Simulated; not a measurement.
**GdB2Rh3: which magnetic order is lowest**

Does GdB2Rh3 prefer parallel or opposed moments?

Main program and level: unnamed code; PBEsol with U = 6 eV on Gd f; plane-wave spin-polarised DFT, collinear, default PAW files, self-consistent single point.

## Step 1: The starting structure

The structure is hexagonal, space group P6/mmm (No. 191). Conventional cell: a = 5.403 Å, b = 5.403 Å, c = 3.112 Å, α = 90.00°, β = 90.00°, γ = 120.00°. Nearest to Gd lie 2 Gd at 3.11 Å and 12 Rh at 3.12 Å and 6 B at 3.12 Å. B has 6 Rh at 2.20 Å and 5 B at 3.11 to 3.12 Å and 3 Gd at 3.12 Å nearest. Rh has 4 B at 2.20 Å and 6 Rh at 2.70 to 3.11 Å and 4 Gd at 3.12 Å nearest. Farther neighbours are not listed.

## Step 2: Run 1 (ferro +)

A self-consistent run from these starting moments shows which magnetic state they lead to.

All moments start parallel, the simplest order.

Input file input.yaml:

```yaml
crystal:
  lattice:
    - [5.403, 0.0, 0.0]
    - [-2.7015, 4.6791352566, 0.0]
    - [0.0, 0.0, 3.112]
  atoms:
    - { symbol: Gd, position: [0.0, 0.0, 0.0], spin: 7.0 }
    - { symbol: B, position: [0.3333333333, 0.6666666667, 0.0] }
    - { symbol: B, position: [0.6666666667, 0.3333333333, 0.0] }
    - { symbol: Rh, position: [0.5, 0.0, 0.5] }
    - { symbol: Rh, position: [0.5, 0.5, 0.5] }
    - { symbol: Rh, position: [0.0, 0.5, 0.5] }
magnetization:
  spin_polarized: true
kpoints:
  mp_grid: { grid: [8, 8, 12] }
hamiltonian:
  xc: pbesol
  hubbard:
    sites: [{ species: Gd, l: f, u_eff: 6.0 }]
    projectors: ortho-atomic
scf:
  occupations: { method: fermi_dirac, width: 0.1 }
  lower_state_search: "off"
checkpoint:
  write: ground.run
  compress: false
  write_wavefunctions: false
  write_every: 100000
```

On the command line:

```sh
dft run input.yaml --threads 4 --pin off --max-ram 15360MiB --backend cpu --events-out ev --progress --plain --runs-dir out
```

Numbers of over 12 decimals in the logs are rounded to 6 here.

The program printed:

```text
Engine: dft, aarch64-unknown-linux-gnu
Pseudopotentials: kind: paw
Pseudopotential: Gd, paw, valence charge 18, recommended cutoff 420 eV (normal), Gd.paw
Pseudopotential: B, paw, valence charge 3, recommended cutoff 420 eV (normal), B.paw
Pseudopotential: Rh, paw, valence charge 17, recommended cutoff 420 eV (normal), Rh.paw
Functional definition: PBEsol
  exchange = pbesol_x
  correlation = pbesol_c
Crystal: 6 atoms, lattice volume = 78.676 Å³
Basis set: ecut = 420 eV, 1553 PW (Γ)
Bands: 50, of which v1, the nominal top of the filled ones, is band 38 counted from 1 (37 counted from 0)
Symmetry: 24 space group operations
Space group: P6/mmm (ITA 191), of the structure as read, at distance tolerance 4.3e-5 Å
Magnetic group: BNS 191.233 (UNI 1463), of the structure as read, at distance tolerance 4.3e-5 Å
k-points: 70 of 768
Non-local potential: Gd, projectors of the file, l = 0: 3, l = 1: 2, l = 2: 2, l = 3: 3
Non-local potential: B, projectors of the file, l = 0: 2, l = 1: 2, l = 2: 1
Non-local potential: Rh, projectors of the file, l = 0: 3, l = 1: 2, l = 2: 2, l = 3: 1
PAW form: soft (Blöchl's): semilocal exchange-correlation on the pseudo side does not see the compensation charge
PAW frozen core: Gd, regenerated for the run's functional, and the local potential with it (the file was generated under x = pbe(κ = 0.804, μ = 0.219515), c = pbe(β = 0.066725))
PAW frozen core: B, regenerated for the run's functional, and the local potential with it (the file was generated under x = pbe(κ = 0.804, μ = 0.219515), c = pbe(β = 0.066725))
PAW frozen core: Rh, regenerated for the run's functional, and the local potential with it (the file was generated under x = pbe(κ = 0.804, μ = 0.219515), c = pbe(β = 0.066725))
PAW one-centre angular grid: Gd, 590 points (default); XC on 64 Gauss nodes
PAW one-centre angular grid: B, 110 points (default); XC on 64 Gauss nodes
PAW one-centre angular grid: Rh, 590 points (default); XC on 64 Gauss nodes
Initial density: superposition of atomic densities (chi_scale 0.1, normalization cell, long waves kept (reshape's long-wave potential 0.00 eV rms))
Starting moments: Σ|m| = 7 μB on 1 of 6 sites
Initial wavefunctions: pseudopotential atomic-orbital guess
Functional: x = pbesol(κ = 0.804, μ = 0.123457), c = pbesol(β = 0.046)
SCF iter   1: F=—  HF=-28563.003468 eV  |F-HF|=—  |Δ(HF+E_count)|=         —  Δρ=2.19e-1 (↑2.19e-1 ↓1.67e-1)  dr2=1.81e2  dr2_m=5.00e0  M=5.379 μB ∫|m|=5.933 μB  β_m=0.30  ethr=3.10e-3  ⟨swp⟩=6.0  Hψ=24104  notcnv=0  defer=6
preconditioner: auto → Kerker (q_TF=auto, 2.707 Å⁻¹)  [metal: Δε(μ)=0.004 eV  Ē_g=9.141 eV  σ=0.100 eV  W_gap=0.01  n_scr=32 (ndim 8)  ℏωp=29.3 eV  f_vac=0.000  D(μ)=12.80/eV (n_scr^D=232)]
spin=Collinear: Kerker preconditioning applied to the charge; magnetization (m = ρ↑ − ρ↓) channel mixes plain (no charge-response kernel on spin).
SCF iter   2: F=—  HF=-28556.144379 eV  |F-HF|=—  |Δ(HF+E_count)|=    6.86e0  Δρ=1.93e-1 (↑8.49e-2 ↓1.93e-1)  dr2=8.94e0  dr2_m=1.33e1  M=7.133 μB ∫|m|=7.502 μB  β_m=1.00  ethr=3.10e-3  ⟨swp⟩=5.3  Hψ=18507  notcnv=0  defer=110
SCF iter   3: F=—  HF=-28549.824997 eV  |F-HF|=—  |Δ(HF+E_count)|=    6.32e0  Δρ=5.11e-2 (↑1.71e-2 ↓5.11e-2)  dr2=1.64e0  dr2_m=4.62e-1  M=7.213 μB ∫|m|=7.564 μB  β_m=1.00  ethr=3.10e-3  ⟨swp⟩=3.7  Hψ=16675  notcnv=0  defer=332
SCF iter   4: F=—  HF=-28551.143797 eV  |F-HF|=—  |Δ(HF+E_count)|=    1.32e0  Δρ=1.48e-2 (↑9.86e-3 ↓1.48e-2)  dr2=2.22e-1  dr2_m=2.07e-2  M=7.189 μB ∫|m|=7.484 μB  β_m=0.30  ethr=2.19e-3  ⟨swp⟩=3.4  Hψ=13901  notcnv=0  defer=331
Mixer restart at iter 4: flushing history
spin-set hold released at iteration 4 (site moments contracting): the magnetisation degrees of freedom join the quasi-Newton model from the next iteration; the mixer history was flushed
SCF iter   5: F=—  HF=-28552.515787 eV  |F-HF|=—  |Δ(HF+E_count)|=    1.37e0  Δρ=1.06e-2 (↑7.81e-3 ↓1.06e-2)  dr2=1.54e-1  dr2_m=5.54e-3  M=7.178 μB ∫|m|=7.464 μB  β_m=0.64  ethr=2.96e-4  ⟨swp⟩=2.7  Hψ=11684  notcnv=0  defer=239
SCF iter   6: F=—  HF=-28553.777505 eV  |F-HF|=—  |Δ(HF+E_count)|=    1.26e0  Δρ=2.08e-3 (↑2.08e-3 ↓1.89e-3)  dr2=1.16e-2  dr2_m=5.13e-4  M=7.165 μB ∫|m|=7.420 μB  β_m=0.78  ethr=2.06e-4  ⟨swp⟩=2.7  Hψ=12710  notcnv=0  defer=233
SCF iter   7: F=—  HF=-28553.772823 eV  |F-HF|=—  |Δ(HF+E_count)|=   4.68e-3  Δρ=1.16e-3 (↑1.16e-3 ↓8.59e-4)  dr2=4.33e-3  dr2_m=9.87e-5  M=7.166 μB ∫|m|=7.413 μB  β_m=0.78  ethr=1.55e-5  ⟨swp⟩=2.3  Hψ=12026  notcnv=0  defer=238
SCF iter   8: F=—  HF=-28553.772118 eV  |F-HF|=—  |Δ(HF+E_count)|=   7.05e-4  Δρ=5.79e-4 (↑5.01e-4 ↓5.79e-4)  dr2=1.02e-3  dr2_m=1.46e-5  M=7.172 μB ∫|m|=7.416 μB  β_m=0.78  ethr=5.78e-6  ⟨swp⟩=2.1  Hψ=11168  notcnv=0  defer=238
SCF iter   9: F=—  HF=-28553.771987 eV  |F-HF|=—  |Δ(HF+E_count)|=   1.31e-4  Δρ=1.99e-4 (↑1.92e-4 ↓1.99e-4)  dr2=1.10e-4  dr2_m=1.01e-6  M=7.172 μB ∫|m|=7.415 μB  β_m=0.89  ethr=1.36e-6  ⟨swp⟩=2.0  Hψ=10957  notcnv=0  defer=238
SCF iter  10: F=—  HF=-28553.771990 eV  |F-HF|=—  |Δ(HF+E_count)|=   2.67e-6  Δρ=1.06e-4 (↑1.00e-4 ↓1.06e-4)  dr2=4.23e-5  dr2_m=4.65e-7  M=7.172 μB ∫|m|=7.414 μB  β_m=0.76  ethr=1.46e-7  ⟨swp⟩=2.3  Hψ=10008  notcnv=0  defer=238
SCF iter  11: F=—  HF=-28553.771981 eV  |F-HF|=—  |Δ(HF+E_count)|=   9.17e-6  Δρ=2.24e-5 (↑1.97e-5 ↓2.24e-5)  dr2=1.64e-6  dr2_m=3.17e-8  M=7.172 μB ∫|m|=7.414 μB  β_m=0.87  ethr=5.64e-8  ⟨swp⟩=2.0  Hψ=10211  notcnv=0  defer=237
SCF iter  12: F=—  HF=-28553.771981 eV  |F-HF|=—  |Δ(HF+E_count)|=   4.26e-8  Δρ=6.62e-6 (↑6.24e-6 ↓6.62e-6)  dr2=1.27e-7  dr2_m=4.60e-9  M=7.172 μB ∫|m|=7.414 μB  β_m=0.94  ethr=2.18e-9  ⟨swp⟩=2.0  Hψ=9839  notcnv=0  defer=237
SCF iter  13: F=-28553.771981 eV  HF=-28553.771981 eV  |F-HF|=7.11e-9  |Δ(HF+E_count)|=   3.89e-9  Δρ=1.92e-6 (↑1.92e-6 ↓1.45e-6)  dr2=1.12e-8  dr2_m=4.23e-10  M=7.172 μB ∫|m|=7.414 μB  ethr=1.33e-10  ⟨swp⟩=8.7  Hψ=21249  notcnv=0
SCF 1 converged in 13 iterations: F = -28553.771981 eV  dr2 = 1.12e-8
  greatest PAW one-centre occupation: 1.000 electrons in one spin orbital (limit 2), on the Rh atom at site 4 (counted from 0), in its partial waves of l = 0
SCF converged after 13 iterations
Magnetization: 7.1716 μB (41.0858 up, 33.9142 down)
Absolute magnetization: 7.4128 μB (∫|ρ↑−ρ↓|, with the PAW one-centre terms)
Spin contamination: 0.1031 ħ² per cell (⟨S²⟩ above its minimum at these occupations)
Per-site moments (μB) at R_I (Å): [(7.131115, 1.2837), (-0.00711079, 0.908796), (-0.00711079, 0.908796), (-0.031244, 0.908796), (-0.031244, 0.908796), (-0.031244, 0.908796)]
Free energy (F): -28553.771981 eV
Harris-Foulkes:  -28553.771981 eV  (|F-HF|=7.11e-9)
Internal energy: -28553.691215 eV  (E = F + TS)
E sigma→0 (E₀):  -28553.731598 eV
Entropy (-TS):   -0.080766 eV (-13.461 meV/atom)
Fermi energy:    18.822667 eV
--- Per-component energies (eV) ---
  E_band       = -302.755513
  E_kinetic    = 2225.529828
  E_local      = -7209.508753  (includes V_loc(G=0)·N_el)
  E_nonlocal   = 1378.815184
  E_hartree    = 2708.155290
  E_xc         = -961.840367
  E_vxc        = -1168.358981  (∫ρ·V_xc dr)
  E_hubbard    = 0.135315  (on-site DFT+U / exact-exchange correction)
  E_vhub       = -20.824680  (the Hubbard potential's part of the band-sum identity)
  E_paw        = -17067.729723  (= ΣΔE_a)
  E_vpaw       = -924.714683  (= ΣTr[D̂ρ^β])
  E_aug_tail   = 0.002415  (compensation charges beyond the density's cutoff)
  E_ewald      = -9628.769596
  E_core_change = 1.519192  (= ΣΔE_core)
  E_smearing   = -0.080766  (= −TS)
  E_closure    = -0.000000  (closes the sum)
  Σ components = -28553.771981   (vs F -28553.771981, Δ=0.00e0)
Occupation matrices written to <dir>
```

Run time: 12 s. Hardware: 4 threads of Arm Neoverse V2, shared host; peak memory 0.77 GiB; 46 s of CPU time.

In the SCF lines HF is the Harris–Foulkes energy and dr2 the Hartree energy of the density residual, in eV; the loop may stop once dr2 is under the threshold and the program's other checks hold. Hψ counts applications of the Hamiltonian.

Site moment by atom:

| atom | site moment (μB) |
| --- | --- |
| Gd1 | 7.13 |
| B2 | -0.01 |
| B3 | -0.01 |
| Rh4 | -0.03 |
| Rh5 | -0.03 |
| Rh6 | -0.03 |

The run ends ferromagnetic, with moments up to 7.13 μB.

## Step 3: Order 2, typed as antiferro q=(0,0,1/2) +−

Wavevectors q are in fractions of the reciprocal vectors of the first cell as typed.

Opposed moments come next; the k mesh has the same density, so that energies compare.

The cell is doubled to 12 atoms to hold this order.

input.yaml, the sections that differ from step 2:

```yaml
crystal:
  lattice:
    - [5.403, 0.0, 0.0]
    - [-2.7015, 4.6791352566, 0.0]
    - [0.0, 0.0, 6.224]
  atoms:
    - { symbol: Gd, position: [0.0, 0.0, 0.0], spin: 7.0 }
    - { symbol: Gd, position: [0.0, 0.0, 0.5], spin: -7.0 }
    - { symbol: B, position: [0.3333333333, 0.6666666667, 0.0] }
    - { symbol: B, position: [0.3333333333, 0.6666666667, 0.5] }
    - { symbol: B, position: [0.6666666667, 0.3333333333, 0.0] }
    - { symbol: B, position: [0.6666666667, 0.3333333333, 0.5] }
    - { symbol: Rh, position: [0.5, 0.0, 0.25] }
    - { symbol: Rh, position: [0.5, 0.0, 0.75] }
    - { symbol: Rh, position: [0.5, 0.5, 0.25] }
    - { symbol: Rh, position: [0.5, 0.5, 0.75] }
    - { symbol: Rh, position: [0.0, 0.5, 0.25] }
    - { symbol: Rh, position: [0.0, 0.5, 0.75] }
kpoints:
  mp_grid: { grid: [8, 8, 6] }
# magnetization, hamiltonian, scf, checkpoint: as in step 2
```

The program printed:

```text
[...]
Crystal: 12 atoms, lattice volume = 157.351 Å³
Basis set: ecut = 420 eV, 3051 PW (Γ)
Bands: 99, of which v1, the nominal top of the filled ones, is band 75 counted from 1 (74 counted from 0)
Symmetry: 24 space group operations
[...]
k-points: 40 of 384
[...]
Starting moments: Σ|m| = 14 μB on 2 of 12 sites
Starting magnetic order: antiferromagnet; a translation exchanges its spin sublattices: spin-degenerate at every k-point
[...]
the translation (0, 0, 0.5) carries every atom to within crystal.symmetry.tolerance of an atom of its element with the starting moment reversed, but both spin channels are solved: the dense FFT box has an odd point count along it
SCF iter   1: F=—  HF=-57126.442602 eV  |F-HF|=—  |Δ(HF+E_count)|=         —  Δρ=1.94e-1 (↑1.94e-1 ↓1.94e-1)  dr2=3.55e2  dr2_m=1.09e1  M=0.000 μB ∫|m|=11.698 μB  β_m=0.30  ethr=3.10e-3  ⟨swp⟩=5.7  Hψ=27145  notcnv=0  defer=82
[...]
SCF iter  13: F=-57107.500283 eV  HF=-57107.500283 eV  |F-HF|=4.80e-9  |Δ(HF+E_count)|=   4.58e-8  Δρ=9.60e-7 (↑9.43e-7 ↓9.60e-7)  dr2=7.89e-9  dr2_m=2.88e-11  M=0.000 μB ∫|m|=14.343 μB  ethr=6.67e-11  ⟨swp⟩=10.0  Hψ=26341  notcnv=0
SCF 1 converged in 13 iterations: F = -57107.500283 eV  dr2 = 7.89e-9
[...]
SCF converged after 13 iterations
Magnetization: 0.0000 μB (75.0000 up, 75.0000 down)
Absolute magnetization: 14.3424 μB (∫|ρ↑−ρ↓|, with the PAW one-centre terms)
[...]
Per-site moments (μB) at R_I (Å): [(7.055655, 1.2837), (-7.055655, 1.2837), (-0.00440836, 0.908796), (0.00440834, 0.908796), (-0.00440836, 0.908796), (0.00440834, 0.908796), (-9.391857146796079e-9, 0.908796), (-9.391856975207845e-9, 0.908796), (-9.391857284000259e-9, 0.908796), (-9.391857245644696e-9, 0.908796), (-9.391857382336962e-9, 0.908796), (-9.39185723199486e-9, 0.908796)]
Free energy (F): -57107.500283 eV
[...]
Internal energy: -57107.347835 eV  (E = F + TS)
E sigma→0 (E₀):  -57107.424059 eV
Entropy (-TS):   -0.152448 eV (-12.704 meV/atom)
Fermi energy:    18.853372 eV
[...]
Occupation matrices written to <dir>
```

Run time: 31 s. Hardware: 4 threads; peak memory 1.4 GiB.

Site moment by atom:

| atom | site moment (μB) |
| --- | --- |
| Gd1 | 7.06 |
| Gd2 | -7.06 |
| B3 | 0.00 |
| B4 | 0.00 |
| B5 | 0.00 |
| B6 | 0.00 |
| Rh7 | 0.00 |
| Rh8 | 0.00 |
| Rh9 | 0.00 |
| Rh10 | 0.00 |
| Rh11 | 0.00 |
| Rh12 | 0.00 |

The run ends antiferromagnetic, with moments up to 7.06 μB, 3.64 meV an atom above the first run in free energy.

## Step 4: Run 3 (antiferro q=(0,1/2,1/2) +−)

A self-consistent run from these starting moments shows which magnetic state they lead to.

This order needs a doubled cell of 12 atoms.

This run holds the same structure in another cell (b 5.403 → 10.806 Å, α 90.0 → 29.9°, β 90.0 → 115.7°).

input.yaml, the sections that differ from step 3:

```yaml
crystal:
  lattice:
    - [5.403, 0.0, 0.0]
    - [-5.403, 9.3582705132, 0.0]
    - [-2.7015, 4.6791352566, 3.112]
  atoms:
    - { symbol: Gd, position: [0.0, 0.0, 0.0], spin: 7.0 }
    - { symbol: Gd, position: [0.0, 0.5, 0.0], spin: -7.0 }
    - { symbol: B, position: [0.3333333333, 0.3333333334, 0.0] }
    - { symbol: B, position: [0.3333333333, 0.8333333333, 0.0] }
    - { symbol: B, position: [0.6666666667, 0.1666666666, 0.0] }
    - { symbol: B, position: [0.6666666667, 0.6666666666, 0.0] }
    - { symbol: Rh, position: [0.5, 0.75, 0.5] }
    - { symbol: Rh, position: [0.5, 0.25, 0.5] }
    - { symbol: Rh, position: [0.5, 0.0, 0.5] }
    - { symbol: Rh, position: [0.5, 0.5, 0.5] }
    - { symbol: Rh, position: [0.0, 0.0, 0.5] }
    - { symbol: Rh, position: [0.0, 0.5, 0.5] }
kpoints:
  mp_grid: { grid: [8, 8, 16] }
# magnetization, hamiltonian, scf, checkpoint: as in step 3
```

The program printed:

```text
[...]
Crystal: 12 atoms, lattice volume = 157.351 Å³
Basis set: ecut = 420 eV, 3109 PW (Γ)
Bands: 99, of which v1, the nominal top of the filled ones, is band 75 counted from 1 (74 counted from 0)
Symmetry: 8 space group operations
[...]
k-points: 189 of 1024
[...]
Starting moments: Σ|m| = 14 μB on 2 of 12 sites
[...]
Free energy (F): -57107.495957 eV
[...]
Internal energy: -57107.333990 eV  (E = F + TS)
E sigma→0 (E₀):  -57107.414974 eV
Entropy (-TS):   -0.161967 eV (-13.497 meV/atom)
Fermi energy:    18.858880 eV
[...]
Occupation matrices written to <dir>
[key lines of the parts left out:]
SCF converged after 13 iterations
Magnetization: -0.0000 μB (75.0000 up, 75.0000 down)
```

It took 2.6 min on 4 threads; peak memory 4.5 GiB.

Site moment by atom:

| atom | site moment (μB) |
| --- | --- |
| Gd1 | 7.06 |
| Gd2 | -7.06 |
| B3 | 0.00 |
| B4 | 0.00 |
| B5 | 0.00 |
| B6 | 0.00 |
| Rh7 | 0.00 |
| Rh8 | 0.00 |
| Rh9 | 0.00 |
| Rh10 | 0.00 |
| Rh11 | 0.00 |
| Rh12 | 0.00 |

The run ends antiferromagnetic, with moments up to 7.06 μB, 4.00 meV an atom above the first run in free energy.

## Step 5: Order 4, typed as antiferro q=(0,1/2,0) +−

This order needs a doubled cell of 12 atoms.

This run holds the same structure in another cell (c 6.235 → 3.112 Å, α 29.9 → 90.0°, β 115.7 → 90.0°).

input.yaml, the sections that differ from step 4:

```yaml
crystal:
  lattice:
    - [5.403, 0.0, 0.0]
    - [-5.403, 9.3582705132, 0.0]
    - [0.0, 0.0, 3.112]
  atoms:
    - { symbol: Gd, position: [0.0, 0.0, 0.0], spin: 7.0 }
    - { symbol: Gd, position: [0.0, 0.5, 0.0], spin: -7.0 }
    - { symbol: B, position: [0.3333333333, 0.3333333334, 0.0] }
    - { symbol: B, position: [0.3333333333, 0.8333333333, 0.0] }
    - { symbol: B, position: [0.6666666667, 0.1666666666, 0.0] }
    - { symbol: B, position: [0.6666666667, 0.6666666666, 0.0] }
    - { symbol: Rh, position: [0.5, 0.0, 0.5] }
    - { symbol: Rh, position: [0.5, 0.5, 0.5] }
    - { symbol: Rh, position: [0.5, 0.25, 0.5] }
    - { symbol: Rh, position: [0.5, 0.75, 0.5] }
    - { symbol: Rh, position: [0.0, 0.25, 0.5] }
    - { symbol: Rh, position: [0.0, 0.75, 0.5] }
kpoints:
  mp_grid: { grid: [8, 4, 12] }
# magnetization, hamiltonian, scf, checkpoint: as in step 4
```

The program printed:

```text
[...]
Crystal: 12 atoms, lattice volume = 157.351 Å³
Basis set: ecut = 420 eV, 3079 PW (Γ)
Bands: 99, of which v1, the nominal top of the filled ones, is band 75 counted from 1 (74 counted from 0)
Symmetry: 8 space group operations
[...]
k-points: 91 of 384
[...]
Starting moments: Σ|m| = 14 μB on 2 of 12 sites
[...]
Free energy (F): -57107.531520 eV
[...]
Internal energy: -57107.366696 eV  (E = F + TS)
E sigma→0 (E₀):  -57107.449108 eV
Entropy (-TS):   -0.164825 eV (-13.735 meV/atom)
Fermi energy:    18.819124 eV
[...]
Occupation matrices written to <dir>
[key lines of the parts left out:]
SCF converged after 14 iterations
Magnetization: -0.0000 μB (75.0000 up, 75.0000 down)
```

Wall time 75 s (4 threads); peak memory 2.5 GiB; 4.9 min of CPU time.

The run ends antiferromagnetic, with moments up to 7.11 μB, 1.04 meV an atom above the first run in free energy.

## Step 6: Ranking

Lowest of the starts tried; no proof of the ground state. Ranking, by row:

| typed order | final state | order kept | energy over the lowest (meV an atom) | energy (meV a magnetic atom) | largest moment (μB) | net moment (μB a cell) | atoms |
| --- | --- | --- | --- | --- | --- | --- | --- |
| ferro + | ferromagnetic | yes | 0 | 0 | 7.131 | 7.172 | 6 |
| antiferro q=(0,1/2,0) +- | antiferromagnetic | yes | 1.037 | 6.221 | 7.11 | 0 | 12 |
| antiferro q=(0,0,1/2) +- | antiferromagnetic | yes | 3.64 | 21.84 | 7.056 | 0 | 12 |
| antiferro q=(0,1/2,1/2) +- | antiferromagnetic | yes | 4 | 24 | 7.057 | 0 | 12 |

## Step 7: Against a Heisenberg model

Couplings from a run on the lowest state (constrained moments), the nearest shells, then any above a tenth of the largest J:

| pair | distance (Å) | mean J (meV) | range within the shell (meV) |
| --- | --- | --- | --- |
| Gd–Gd | 3.11 | 3.81 | 0 |
| Gd–Gd | 5.40 | 0.290 | 0 |
| Gd–Gd | 6.22 | 0.946 | 0 |
| Gd–Gd | 6.24 | 0.199 | 0 |
| Gd–Gd | 8.24 | 0.00484 | 0 |
| Gd–Gd | 9.34 | 0.291 | 0 |
| Gd–Gd | 9.36 | 0.0238 | 0 |
| Gd–Gd | 9.86 | 0.0118 | 0 |

With E = −Σ J e·e over ordered pairs, summed pair by pair out to 10.81 Å, the orders cost (meV a magnetic atom):

| typed order | self-consistent | from the couplings |
| --- | --- | --- |
| ferro + | 0.0 | 0.0 |
| antiferro q=(0,1/2,0) +- | 6.2 | 6.1 |
| antiferro q=(0,0,1/2) +- | 21.8 | 21.6 |
| antiferro q=(0,1/2,1/2) +- | 24.0 | 20.7 |

## Step 8: What came out

```json
{
 "lowest state found": "ferromagnetic (typed ferro +)",
 "largest site moment in that state": "7.13 μB",
 "net moment a cell in that state": "7.17 μB",
 "next state": "antiferromagnetic, 6.22 meV a magnetic atom higher"
}
```

In words: Of the runs that finished, the ferromagnetic state from the start «ferro +» lies lowest, with moments up to 7.13 μB, 6.2 meV a magnetic atom below the next, an antiferromagnetic state. The moments on Gd change by no more than 2 % between the orders, so they keep their size. The couplings rank the orders otherwise than the self-consistent runs; why was not tested.

Caveats: The k meshes of the cells are not all equivalent, which blurs small differences. Only free energies at a smearing of 0.1 eV are compared; with states at the Fermi level the differences shift at zero width. Only 4 distinct collinear end states were compared; further patterns, canted and longer-period orders are not in the ranking. The cell is a database entry; whether it is the phase that this substance takes at low temperature was not checked, so the results belong to this structure alone. The program's own search for lower states was off in the run that this rests on. The 4f shell is half filled, so it carries no orbital moment to first order.

[Logs and program files are shortened in this print: banners, set-up blocks, solver, clock and traceback lines can be left out without a mark of their own.]

[Logs are printed without paths, hosts, clocks, repeated set-up lines and the standing remarks that a program may print on its own settings, such as how far it seeks lower states.]

[Hosts, paths, dates, database ids (printed as entryN), source tags and the programs' standing remarks are cut or masked in the printed files.]

[Where a cell is said to come from a database of computed structures, the database is the Materials Project.]
